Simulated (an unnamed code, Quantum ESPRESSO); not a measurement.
**PrTe (Pm-3m): what goes wrong in a phonon run**

What do faulty inputs do to a phonon run on PrTe (Pm-3m)?

Calculated with Quantum ESPRESSO 7.5; DFT PBEsol, scalar-relativistic, plane waves, PseudoDojo norm-conserving, 4f in core pseudopotentials.

Most raw output is cut from this account.

### 1. The starting structure

Symmetry: Pm-3m, No. 221, cubic system. Conventional cell: a = 3.839 Å, b = 3.839 Å, c = 3.839 Å, α = 90.00°, β = 90.00°, γ = 90.00°. Pr has 8 Te at 3.32 Å nearest. Te has 8 Pr at 3.32 Å nearest. Farther neighbours and most contacts between anions are not listed.

### 2. Ground state

The response is built on this ground state, so it is converged far tighter than an energy would need. Occupations are smeared.

File scf.in:

```
 &control
    calculation='scf',
    prefix='x',
    outdir='./tmp',
    pseudo_dir='./pseudo',
    tprnfor=.true.,
    tstress=.true.,
 /
 &system
    ibrav=0,
    nat=2,
    ntyp=2,
    ecutwfc=68.0,
    input_dft='pbesol',
    occupations='smearing',
    smearing='mv',
    degauss=0.02,
 /
 &electrons
    conv_thr=1.0d-12,
    mixing_beta=0.7,
    electron_maxstep=100,
 /
ATOMIC_SPECIES
 Pr    140.9077  Pr.upf
 Te    127.6000  Te.upf
CELL_PARAMETERS angstrom
     3.838944078    0.000000000    0.000000000
     0.000000000    3.838944078    0.000000000
     0.000000000    0.000000000    3.838944078
ATOMIC_POSITIONS crystal
 Pr     0.000000000   0.000000000   0.000000000
 Te     0.500000000   0.500000000   0.500000000
K_POINTS automatic
 8 8 8 0 0 0
```

Command:

```bash
$ OMP_NUM_THREADS=1 mpirun -n 4 pw.x -nk 4 -in scf.in > scf.out
```

Run time: 8.1 s. Hardware: 4 MPI ranks of Arm Neoverse V2, shared host; 32 s of CPU time.

Read from the output:

```
volume per atom   : 28.29 Å³
pressure          : -0.248 GPa
gap on the k-mesh : 0 eV
```

The cell stands at -0.25 GPa, close enough for stiff modes, while soft ones can move.

### 3. Zone-centre response

At q = 0 one unit cell holds all displacements; symmetry groups them into irreducible representations that are solved one by one. With smeared occupations no response to a homogeneous field can be asked.

File ph.in:

```
phonons
 &inputph
    prefix='x',
    outdir='./tmp',
    fildyn='g.dyn',
    tr2_ph=1.0d-18,
    alpha_mix(1)=0.4,
    nmix_ph=8,
 /
0.000000000 0.000000000 0.000000000
```

Command:

```bash
$ OMP_NUM_THREADS=1 mpirun -n 4 ph.x -nk 4 -in ph.in > ph.out
```

It took 2 min on 4 MPI ranks.

Numbers from this step:

```yaml
largest_acoustic_frequency_at_the_zone_centre_before_the_sum_rule: -8.15 cm⁻¹
highest_optical_zone_centre_mode_no_lo_to_term: 113.0 cm⁻¹
lowest_optical_zone_centre_mode: 113.0 cm⁻¹
```

Optical modes; normalised displacements of the dynamical-matrix file. The modes at Γ (shares of kinetic energy by element, %):

| mode | frequency (cm⁻¹) | symmetry | Pr % | Te % |
| --- | --- | --- | --- | --- |
| 1 | 113.1 | T1u | 48 | 52 |
| 2 | 113.1 | T1u | 48 | 52 |
| 3 | 113.1 | T1u | 48 | 52 |

Displacements in mode 1 (113.1 cm⁻¹), the largest set to 1:
```
Pr1  0.76 -0.91  0.17
Te2 -0.83  1.00 -0.19
```

The acoustic modes at Γ come out as far as 8.2 cm⁻¹ from zero, where they should vanish, a small numerical error.

### 4. Ground state: a cutoff far too low

scf.in, as its differences from that of step 2:

```diff
@@ -12,3 +12,3 @@
     ntyp=2,
-    ecutwfc=68.0,
+    ecutwfc=6.0,
     input_dft='pbesol',
@@ -19,5 +19,5 @@
  &electrons
-    conv_thr=1.0d-12,
+    conv_thr=1.0d-10,
     mixing_beta=0.7,
-    electron_maxstep=100,
+    electron_maxstep=60,
  /
```

Command:

```bash
$ OMP_NUM_THREADS=1 mpirun -n 4 pw.x -nk 4 -in scf.in > scf.out
```

The job ended after 0.91 s (4 MPI ranks).

The program raised no error, yet the settings are not those of a careful run.

The fault: a cutoff far too low; the pressure is -424.5 GPa against -0.248 GPa in the sound run.

The basis can't describe the potentials; the cutoff belongs at or above the value recommended for the files.

### 5. Linear response at Γ: a cutoff far too low

The response is run on the faulty ground state of the step before.

It starts from a fresh copy of the ground state of step 4.

File ph.in:

```
phonons
 &inputph
    prefix='x',
    outdir='./tmp',
    fildyn='b.dyn',
    tr2_ph=1.0d-18,
    alpha_mix(1)=0.4,
    nmix_ph=8,
    niter_ph=50,
 /
0.000000000 0.000000000 0.000000000
```

Command:

```bash
$ OMP_NUM_THREADS=1 mpirun -n 4 ph.x -nk 4 -in ph.in > ph.out
```

Run time: 2.1 s. Hardware: 4 MPI ranks.

The program raised no error, yet the settings are not those of a careful run.

The fault: a cutoff far too low; the modes run from 211 to 339 cm⁻¹, where the sound run has -8 to 113 cm⁻¹.

The basis can't describe the potentials; the cutoff belongs at or above the value recommended for the files.

### 6. Outcome

| Property | Result |
| --- | --- |
| A cutoff far too low (pw.x) | ran to the end; the pressure is -424.5 GPa against -0.248 GPa in the sound run |
| A cutoff far too low (ph.x) | ran to the end; the modes run from 211 to 339 cm⁻¹, where the sound run has -8 to 113 cm⁻¹ |

What this shows: It runs on without an error for a cutoff far too low; there the results, not the exit status, have to be read.

[Host names and launcher messages were left out of these logs when they were recorded.]

[Logs are printed without paths, hosts, clocks, repeated set-up lines and the standing remarks that a program may print on its own settings, such as how far it seeks lower states.]

[Hosts, paths, dates, database ids (printed as entryN), source tags and the programs' standing remarks are cut or masked in the printed files.]
